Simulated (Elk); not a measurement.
# Cost against accuracy in the optics of AgCl (Chlorargyrite)

Aim: to see which settings the spectrum of AgCl (Chlorargyrite) depends on, and what each costs. The cell comes from an older database entry, whose edges can differ from later determinations, mostly by under a per cent.

Main program and level: Elk 11.2.3 (patched build); DFT, PBE, all-electron APW+lo, Dirac cores, scalar-relativistic bands, independent-particle optical response without local fields.

The database entry behind the starting cell differs from later determinations by our own check (an axis about 1.4 % short against later determinations), so it need not match the best structure at ambient conditions.

## (1) Starting point

The structure is cubic, space group Fm-3m (No. 225). Conventional cell: a = 5.470 Å, b = 5.470 Å, c = 5.470 Å, α = 90.00°, β = 90.00°, γ = 90.00°. Nearest to Ag lie 6 Cl at 2.73 Å. Nearest to Cl lie 6 Ag at 2.73 Å. Farther neighbours and most contacts between anions are not listed.

## (2) Ground state

First the ground state: is it a metal or has it a gap?

This step: DFT, PBE, all-electron APW+lo, Dirac cores, scalar-relativistic bands, ground state (Elk 11.2.3 (patched build)).

elk.in

```
tasks
  0
  120

xctype
  20

nempty
  8

lorbcnd
  .true.

rgkmax
  7.0

swidth
  0.0018375

maxscl
  100

epsengy
  1e-05

sppath
  './'

avec
  0.000000000000 5.168400950851 5.168400950851
  5.168400950851 0.000000000000 5.168400950851
  5.168400950851 5.168400950851 0.000000000000

atoms
  2
  'Ag.in'
  1
  0.000000000000 0.000000000000 0.000000000000   0.000 0.000 0.000
  'Cl.in'
  1
  0.500000000000 0.500000000000 0.500000000000   0.000 0.000 0.000

ngridk
  8 8 8

vkloff
  0.2500 0.5000 0.6250
```

Started as:

```bash
> OMP_NUM_THREADS=2 elk
```

Numbers of over 12 decimals in the logs are rounded to 6 here.

Log:

```text
┌─────────────────────────┐
│ Elk code version 11.2.3 │
└─────────────────────────┘

All units are atomic (Hartree, Bohr, etc.)

┌─────────────────────────────────────────────────┐
│ Ground-state run starting from atomic densities │
└─────────────────────────────────────────────────┘

Lattice vectors :
   0.000000000       5.168400951       5.168400951
   5.168400951       0.000000000       5.168400951
   5.168400951       5.168400951       0.000000000

Reciprocal lattice vectors :
 -0.6078461566      0.6078461566      0.6078461566
[...]
Charges :
 core                        :    38.00000000
 valence                     :    26.00000000
 interstitial                :    2.546298932
 muffin-tins (core leakage)
  species : 1 (Ag)
   atom 1                    :    45.80652240     ( -0.3322548174E-06)
  species : 2 (Cl)
   atom 1                    :    15.64717867     (  0.1502861255E-04)
 total in muffin-tins        :    61.45370107
 total calculated charge     :    63.99983491
 total charge                :    64.00000000
 error                       :   0.1650852083E-03

┌──────────────────────────────┐
│ Self-consistent loop stopped │
└──────────────────────────────┘

Wrote STATE.OUT
[key lines of the parts left out:]
total energy                :     -5778.8299747664
```

Wall time 84 s (2 threads of Intel Xeon Platinum 8375C at 2.90GHz (Ice Lake), shared host); peak memory 0.16 GiB.

This step gave:

```
total energy           : -5779 Ha
Fermi energy           : 3.866 eV
DOS at the Fermi level : 6.31e-6 states/eV/cell
gap on the k-mesh      : 1.168 eV
direct gap on the mesh : 3.124 eV
```

There is a gap, 1.17 eV on this mesh (points off the mesh can give less), so no carriers' term is needed.

## (3) Independent particles

The spectrum is a sum over vertical transitions between filled and empty bands at the fixed density, so many empty bands are needed.

This step: DFT, PBE, all-electron APW+lo, Dirac cores, scalar-relativistic bands, independent-particle optical response without local fields (Elk 11.2.3 (patched build)).

Changes to elk.in since step 2:

```diff
@@ -1,4 +1,6 @@
 tasks
-  0
-  120
+  121
+
+optcomp
+  1 1
 
@@ -17,9 +19,7 @@
 swidth
-  0.0018375
+  0.0055124
 
-maxscl
-  100
-
-epsengy
-  1e-05
+wplot
+  400 100 0
+  0.0 0.91873
```

Started as:

```bash
> OMP_NUM_THREADS=2 elk
```

Log:

```text
┌─────────────────────────────────┐
│ Elk code version 11.2.3 started │
└─────────────────────────────────┘

Info(readinput): the functional depends on the density's gradient
 muffin-tin radial points multiplied by    2.00000
 (not where nrmtscf is given)

┌────────────────────┐
│ Current task : 121 │
└────────────────────┘

Info(dielectric):
 dielectric tensor written to EPSILON_ij.OUT
 optical conductivity written to SIGMA_ij.OUT
 for components
  i = 1, j = 1

┌──────────────────┐
│ Elk code stopped │
└──────────────────┘
```

It took 1.2 s on 2 threads; peak memory 0.04 GiB; 2.5 s of CPU time.

Read-outs, printed or worked out from the files:

* electronic dielectric constant ε∞, mean over x, y and z (by symmetry where fewer were run): 5.180

The Im ε, E ∥ x has structure finer than the step of the table below, so its rows give means over 1 eV, whole bins alone (the curve runs from 0 to 24.9 eV). Peaks (eV: height): 4.7: 7.34, 8.7: 5.23, 10.2: 4.59.

Sum at mesh points, not converged in k; values under the direct gap are tails of Lorentzian lines. Im ε, E ∥ x against photon energy; means over each step:

```tsv
photon energy (eV)	Im ε, E ∥ x
1	0.0430
2	0.130
3	1.06
4	3.90
5	6.39
6	4.10
7	3.35
8	4.35
9	4.50
10	3.97
11	2.81
12	2.73
13	1.88
14	1.26
15	1.01
16	1.11
17	0.950
18	0.843
19	0.890
20	0.850
21	0.670
22	0.535
23	0.477
24	0.399
```

## (4) RPA with local fields

The induced potential is part of this response.

This step: DFT, PBE, all-electron APW+lo, Dirac cores, scalar-relativistic bands, RPA, optical limit (Elk 11.2.3 (patched build)).

Changes to elk.in since step 3:

```diff
@@ -1,3 +1,9 @@
 tasks
-  121
+  320
+
+fxctype
+  1
+
+gmaxrf
+  2
```

Started as:

```bash
> OMP_NUM_THREADS=2 elk
```

Log:

```text
┌─────────────────────────────────┐
│ Elk code version 11.2.3 started │
└─────────────────────────────────┘

Info(readinput): the functional depends on the density's gradient
 muffin-tin radial points multiplied by    2.00000
 (not where nrmtscf is given)

┌────────────────────┐
│ Current task : 320 │
└────────────────────┘

Info(tddftlr):
 Dielectric tensor written to EPSILON_TDDFT_ij.OUT
 Inverse written to EPSINV_TDDFT_ij.OUT
 Macroscopic part written to EPSM_TDDFT_ij.OUT
 for components
  i = 1, j = 1

 Faraday angle parameters Δδ and Δβ written to FARADAY.OUT
 MOKE Kerr angle written to KERR_TDDFT.OUT
 Magnetic linear dichroism (MLD) spectrum written to MLD.OUT

 Note that the q-vector is zero and therefore the head of the
 tensor is a 3 × 3 matrix and the wings are 3 × ngrf matrices

┌──────────────────┐
│ Elk code stopped │
└──────────────────┘
```

It took 65 s on 2 threads; peak memory 0.07 GiB; 2.1 min of CPU time.

Read-outs, printed or worked out from the files:

```
electronic dielectric constant ε∞, mean over x, y and z (by symmetry where fewer were run) : 4.887
```

The runs together. The Im ε by photon energy; read off at these points:

```tsv
photon energy (eV)	base run	RPA with local fields
0.0	0	-
1.0	0.0417	0.0407
2.0	0.121	0.119
3.0	0.749	0.762
4.0	3.86	3.99
4.7	7.34	7.14
5.0	6.42	6.18
6.0	4.01	3.74
7.0	3.07	2.71
8.0	4.57	3.72
8.7	5.21	4.26
9.0	4.77	4.00
10.0	4.11	3.12
10.2	4.58	3.48
11.0	2.71	2.25
12.0	2.81	1.96
13.0	1.86	1.83
14.0	1.27	1.43
15.0	0.969	0.914
16.0	1.11	1.03
17.0	0.976	0.851
18.0	0.867	0.618
19.0	0.939	0.723
20.0	0.851	0.658
21.0	0.631	0.837
22.0	0.504	0.838
23.0	0.457	0.509
24.0	0.379	0.523
```

ε∞ goes from 5.18 to 4.89, at 1.8 times the base run's time with the bands' step included (this step alone took 65 s, against 1.2 s).

## (5) ALDA kernel

ALDA on top of RPA lets exchange and correlation respond too.

This step: DFT, PBE, all-electron APW+lo, Dirac cores, scalar-relativistic bands, linear-response TDDFT with the ALDA kernel, optical limit (Elk 11.2.3 (patched build)).

Changes to elk.in since step 4:

```diff
@@ -4,3 +4,3 @@
 fxctype
-  1
+  3
```

Started as:

```bash
> OMP_NUM_THREADS=2 elk
```

Log:

```text
┌─────────────────────────────────┐
│ Elk code version 11.2.3 started │
└─────────────────────────────────┘

Info(readinput): the functional depends on the density's gradient
 muffin-tin radial points multiplied by    2.00000
 (not where nrmtscf is given)

┌────────────────────┐
│ Current task : 320 │
└────────────────────┘

Info(tddftlr):
 Dielectric tensor written to EPSILON_TDDFT_ij.OUT
 Inverse written to EPSINV_TDDFT_ij.OUT
 Macroscopic part written to EPSM_TDDFT_ij.OUT
 for components
  i = 1, j = 1

 Faraday angle parameters Δδ and Δβ written to FARADAY.OUT
 MOKE Kerr angle written to KERR_TDDFT.OUT
 Magnetic linear dichroism (MLD) spectrum written to MLD.OUT

 Note that the q-vector is zero and therefore the head of the
 tensor is a 3 × 3 matrix and the wings are 3 × ngrf matrices

┌──────────────────┐
│ Elk code stopped │
└──────────────────┘
```

Run time: 66 s. Hardware: 2 threads; peak memory 0.07 GiB; 2.1 min of CPU time.

Numbers from this step:

| Property | Result |
| --- | --- |
| electronic dielectric constant ε∞, mean over x, y and z (by symmetry where fewer were run) | 4.966 |

The Im ε has structure finer than the step of the table below, so its rows give means over 1 eV, whole bins alone (the curve runs from 0.0625 to 24.9 eV). Peaks (eV: height): RPA with local fields 4.7: 7.15, 8.7: 4.29; ALDA kernel 4.7: 7.17, 8.7: 4.48, 10.2: 3.90.

The runs together. Im ε against photon energy; means over each step:

```tsv
photon energy (eV)	RPA with local fields	ALDA kernel
1	0.0420	0.0425
2	0.128	0.130
3	1.08	1.10
4	3.98	4.01
5	6.19	6.22
6	3.82	3.87
7	2.98	3.05
8	3.56	3.70
9	3.70	3.87
10	3.08	3.37
11	2.31	2.44
12	2.01	2.13
13	1.87	1.85
14	1.42	1.42
15	0.965	0.982
16	1.01	1.04
17	0.829	0.866
18	0.633	0.679
19	0.703	0.754
20	0.668	0.754
21	0.786	0.835
22	0.795	0.764
23	0.563	0.566
24	0.532	0.540
```

Against “RPA with local fields”: ε∞ goes from 4.89 to 4.97, at about the same cost with the bands' step included (this step alone took 66 s, against 65 s).

## (6) Bootstrap kernel with scissors of 1.5 eV

A long-range kernel whose strength is iterated with ε.

This step: DFT, PBE, all-electron APW+lo, Dirac cores, scalar-relativistic bands, linear-response TDDFT with the bootstrap kernel, optical limit (Elk 11.2.3 (patched build)).

Changes to elk.in since step 5:

```diff
@@ -4,3 +4,3 @@
 fxctype
-  3
+  210
 
@@ -31,2 +31,5 @@
 
+scissor
+  0.055124
+
 sppath
```

Started as:

```bash
> OMP_NUM_THREADS=2 elk
```

Log:

```text
┌─────────────────────────────────┐
│ Elk code version 11.2.3 started │
└─────────────────────────────────┘

Info(readinput): the functional depends on the density's gradient
 muffin-tin radial points multiplied by    2.00000
 (not where nrmtscf is given)

┌────────────────────┐
│ Current task : 320 │
└────────────────────┘
Info(tddftlr): done 10 bootstrap iterations
 head of matrix v⁻¹⸍² f_xc v⁻¹⸍² :   0.1889664493
  multiplied by -4π gives α :   -2.374622436

Info(tddftlr):
 Dielectric tensor written to EPSILON_TDDFT_ij.OUT
 Inverse written to EPSINV_TDDFT_ij.OUT
 Macroscopic part written to EPSM_TDDFT_ij.OUT
 for components
  i = 1, j = 1

 Faraday angle parameters Δδ and Δβ written to FARADAY.OUT
 MOKE Kerr angle written to KERR_TDDFT.OUT
 Magnetic linear dichroism (MLD) spectrum written to MLD.OUT

 Note that the q-vector is zero and therefore the head of the
 tensor is a 3 × 3 matrix and the wings are 3 × ngrf matrices

┌──────────────────┐
│ Elk code stopped │
└──────────────────┘
```

Run time: 65 s. Hardware: 2 threads; peak memory 0.07 GiB; 2.1 min of CPU time.

This step gave:

- electronic dielectric constant ε∞, mean over x, y and z (by symmetry where fewer were run): 4.843

The runs together. Im ε against photon energy; read off at these points:

```tsv
photon energy (eV)	RPA with local fields	bootstrap kernel with scissors of 1.5 eV
0.50	0.0188	0.0124
1.00	0.0407	0.0259
1.50	0.0704	0.0419
2.00	0.119	0.0626
2.50	0.226	0.0921
3.00	0.762	0.139
3.50	2.74	0.227
4.00	3.99	0.448
4.50	6.16	1.80
4.69	7.15	3.74
5.00	6.18	6.09
5.50	4.60	7.71
6.00	3.74	9.93
6.50	3.65	6.54
7.00	2.71	4.20
7.50	2.81	3.85
8.00	3.72	3.65
8.50	4.09	2.79
8.75	4.29	2.93
9.00	4.00	3.08
9.50	2.67	4.08
10.00	3.12	4.13
10.25	3.50	4.07
10.50	3.03	3.53
11.00	2.25	2.51
11.50	1.90	3.04
12.00	1.96	2.64
12.50	2.24	1.95
13.00	1.83	1.74
13.50	1.63	1.87
14.00	1.43	2.04
14.50	1.17	1.66
15.00	0.914	1.44
15.50	1.03	1.28
16.00	1.03	1.03
16.50	0.885	0.839
17.00	0.851	0.978
17.50	0.642	0.957
18.00	0.618	0.834
18.50	0.719	0.803
19.00	0.723	0.604
19.50	0.663	0.609
20.00	0.658	0.709
20.50	0.701	0.712
21.00	0.837	0.657
21.50	0.801	0.669
22.00	0.838	0.729
22.50	0.684	0.849
23.00	0.509	0.799
23.50	0.577	0.796
24.00	0.523	0.648
24.50	0.511	0.495
```

Against “RPA with local fields”: ε∞ goes from 4.89 to 4.84, at about the same cost with the bands' step included (this step alone took 65 s, against 65 s). Kernel and scissors change together here, so their effects are mixed.

## (7) Broadening, 0.5 eV

Only the lines' width or shape changes, not the transitions.

This step: DFT, PBE, all-electron APW+lo, Dirac cores, scalar-relativistic bands, independent-particle optical response without local fields (Elk 11.2.3 (patched build)).

Changes to elk.in since step 6:

```diff
@@ -1,9 +1,3 @@
 tasks
-  320
-
-fxctype
-  210
-
-gmaxrf
-  2
+  121
 
@@ -25,3 +19,3 @@
 swidth
-  0.0055124
+  0.0183747
 
@@ -30,5 +24,2 @@
   0.0 0.91873
-
-scissor
-  0.055124
```

Started as:

```bash
> OMP_NUM_THREADS=2 elk
```

Log:

```text
┌─────────────────────────────────┐
│ Elk code version 11.2.3 started │
└─────────────────────────────────┘

Info(readinput): the functional depends on the density's gradient
 muffin-tin radial points multiplied by    2.00000
 (not where nrmtscf is given)

┌────────────────────┐
│ Current task : 121 │
└────────────────────┘

Info(dielectric):
 dielectric tensor written to EPSILON_ij.OUT
 optical conductivity written to SIGMA_ij.OUT
 for components
  i = 1, j = 1

┌──────────────────┐
│ Elk code stopped │
└──────────────────┘
```

Wall time 1.2 s (2 threads); peak memory 0.04 GiB.

Numbers from this step:

```
electronic dielectric constant ε∞, mean over x, y and z (by symmetry where fewer were run) : 5.152
```

The Im ε has structure finer than the step of the table below, so its rows give means over 1 eV, whole bins alone (the curve runs from 0 to 24.9 eV). Peaks (eV: height): base run 4.7: 7.34, 8.7: 5.23, 10.2: 4.59; broadening, 0.5 eV 4.9: 5.26, 8.6: 4.39.

The runs together. Table of Im ε by photon energy; means over each step:

```tsv
photon energy (eV)	base run	broadening, 0.5 eV
1	0.0430	0.139
2	0.130	0.401
3	1.06	1.39
4	3.90	3.58
5	6.39	5.04
6	4.10	4.05
7	3.35	3.51
8	4.35	4.02
9	4.50	4.10
10	3.97	3.63
11	2.81	2.90
12	2.73	2.52
13	1.88	1.92
14	1.26	1.37
15	1.01	1.13
16	1.11	1.10
17	0.950	0.966
18	0.843	0.881
19	0.890	0.880
20	0.850	0.820
21	0.670	0.684
22	0.535	0.559
23	0.477	0.493
24	0.399	0.438
```

ε∞ goes from 5.18 to 5.15, at about the same cost with the bands' step included (this step alone took 1.2 s, against 1.2 s).

## (8) Ground state for the next step

The same ground state, with the settings of the next step.

This step: DFT, PBE, all-electron APW+lo, Dirac cores, scalar-relativistic bands, ground state (Elk 11.2.3 (patched build)).

Changes to elk.in since step 7:

```diff
@@ -1,6 +1,4 @@
 tasks
-  121
-
-optcomp
-  1 1
+  1
+  120
 
@@ -19,7 +17,9 @@
 swidth
-  0.0183747
+  0.0018375
 
-wplot
-  400 100 0
-  0.0 0.91873
+maxscl
+  100
+
+epsengy
+  1e-05
 
@@ -43,3 +43,3 @@
 ngridk
-  8 8 8
+  5 5 5
```

Started as:

```bash
> OMP_NUM_THREADS=2 elk
```

Log:

```text
ear             :     -638.22344422821
 electron-nuclear            :     -12753.816504136
 Hartree                     :      1763.6894561622
 Madelung                    :     -7007.4833836331
 xc potential                :     -231.52780645720
 exchange                    :     -174.53834823745
 correlation                 :     -3.184286
 electron entropic           :    -0.39788651459696E-09
 total energy                :     -5778.8299902738

Density of states at Fermi energy :   0.6835886625E-05
 (states/Hartree/unit cell)

[...]
Charges :
 core                        :    38.00000000
 valence                     :    26.00000000
 interstitial                :    2.546405762
 muffin-tins (core leakage)
  species : 1 (Ag)
   atom 1                    :    45.80656680     ( -0.3322564694E-06)
  species : 2 (Cl)
   atom 1                    :    15.64702743     (  0.1502829111E-04)
 total in muffin-tins        :    61.45359424
 total calculated charge     :    63.99983817
 total charge                :    64.00000000
 error                       :   0.1618312799E-03

┌──────────────────────────────┐
│ Self-consistent loop stopped │
└──────────────────────────────┘

Wrote STATE.OUT
[key lines of the parts left out:]
total energy                :     -5778.8300414228
```

Run time: 15 s. Hardware: 2 threads; peak memory 0.08 GiB.

This step gave:

| Quantity | Value |
| --- | --- |
| Fermi energy | 4.012 eV |
| DOS at the Fermi level | 2.51e-7 states/eV/cell |
| gap on the k-mesh | 1.566 eV |
| direct gap on the mesh | 3.187 eV |

## (9) Coarser mesh, 5×5×5

A change of the response mesh tests the sum over the zone.

This step: DFT, PBE, all-electron APW+lo, Dirac cores, scalar-relativistic bands, independent-particle optical response without local fields (Elk 11.2.3 (patched build)).

Changes to elk.in since step 8:

```diff
@@ -1,4 +1,6 @@
 tasks
-  1
-  120
+  121
+
+optcomp
+  1 1
 
@@ -17,9 +19,7 @@
 swidth
-  0.0018375
+  0.0055124
 
-maxscl
-  100
-
-epsengy
-  1e-05
+wplot
+  400 100 0
+  0.0 0.91873
```

Started as:

```bash
> OMP_NUM_THREADS=2 elk
```

Log:

```text
┌─────────────────────────────────┐
│ Elk code version 11.2.3 started │
└─────────────────────────────────┘

Info(readinput): the functional depends on the density's gradient
 muffin-tin radial points multiplied by    2.00000
 (not where nrmtscf is given)

┌────────────────────┐
│ Current task : 121 │
└────────────────────┘

Info(dielectric):
 dielectric tensor written to EPSILON_ij.OUT
 optical conductivity written to SIGMA_ij.OUT
 for components
  i = 1, j = 1

┌──────────────────┐
│ Elk code stopped │
└──────────────────┘
```

The job ended after 0.67 s (2 threads; peak memory 0.03 GiB; 1.4 s of CPU time).

This step gave:

- electronic dielectric constant ε∞, mean over x, y and z (by symmetry where fewer were run): 5.094

The sum runs over mesh points 0.40 Å⁻¹ apart with no interpolation, so peaks are partly noise of the mesh, and static values can be far off.

The Im ε has structure finer than the step of the table below, so its rows give means over 1 eV, whole bins alone (the curve runs from 0 to 24.9 eV). Peaks (eV: height): base run 4.7: 7.34, 8.7: 5.23, 10.2: 4.59; coarser mesh, 5×5×5 5.1: 7.56, 6.2: 5.07, 8.7: 5.55, 10.2: 4.75.

The runs together. Table of Im ε by photon energy; means over each step:

```tsv
photon energy (eV)	base run	coarser mesh, 5×5×5
1	0.0430	0.0401
2	0.130	0.117
3	1.06	0.820
4	3.90	3.52
5	6.39	6.59
6	4.10	4.28
7	3.35	3.28
8	4.35	4.13
9	4.50	4.79
10	3.97	3.80
11	2.81	2.77
12	2.73	2.76
13	1.88	1.85
14	1.26	1.27
15	1.01	1.08
16	1.11	1.06
17	0.950	0.992
18	0.843	0.769
19	0.890	0.874
20	0.850	0.955
21	0.670	0.609
22	0.535	0.531
23	0.477	0.487
24	0.399	0.418
```

ε∞ goes from 5.18 to 5.09, in 18 % of the base run's time with the bands' step included (this step alone took 0.67 s, against 1.2 s). Some of the saving comes from restarting its ground state from the converged density.

## (10) Cost and result

Times include the step that made the bands; memory is that of the last step alone.

Times are for 2 threads of Intel Xeon Platinum 8375C at 2.90GHz (Ice Lake), shared host. The runs compared:

```tsv
no.	run	electronic dielectric constant ε∞, mean over x, y and z (by symmetry where fewer were run)	time	memory (GiB)
1	independent particles	5.180	85 s	0.04
2	RPA with local fields	4.887	2.5 min	0.07
3	ALDA kernel	4.966	2.5 min	0.07
4	bootstrap kernel with scissors of 1.5 eV	4.843	2.5 min	0.07
5	broadening, 0.5 eV	5.152	85 s	0.04
6	coarser mesh, 5×5×5	5.094	16 s	0.03
```

## (11) Outcome

```
electronic dielectric constant ε∞, mean over x, y and z (by symmetry where fewer were run) (independent particles) : 5.18
```

**Reading.** ε∞ moves most in “bootstrap kernel with scissors of 1.5 eV, local fields included” (-7 %), “RPA with local fields” (-6 %) and “ALDA kernel, local fields included” (-4 %). It changes by under 1 % in “broadening, 0.5 eV”. On the mesh the gap is 1.17 eV and the least direct gap 3.12 eV, so on this mesh the band edges lie at different points. Across the runs of step 10 the electronic dielectric constant ε∞, mean over x, y and z (by symmetry where fewer were run) runs from 4.84 (bootstrap kernel with scissors of 1.5 eV) to 5.18 (independent particles), while the wall time spans a factor of 9.5. In the base spectrum excitons and phonon-assisted transitions are missing, and so are local fields; PBE gaps are as a rule too small, which pulls the onset down and ε∞ up. Long-range and bootstrap kernels model the attraction of electron and hole only roughly. In the base run the sum runs over mesh points 0.25 Å⁻¹ apart with no interpolation, so peaks are partly noise of the mesh and static values carry its error. The mesh is shifted off Γ, so gaps read from it can miss the band edges.

[Machine, clock and banner lines and Python warnings are left out of the logs.]

[Logs are printed without paths, hosts, clocks, repeated set-up lines and the standing remarks that a program may print on its own settings, such as how far it seeks lower states.]

[Hosts, paths, dates, database ids (printed as entryN), source tags and the programs' standing remarks are cut or masked in the printed files.]
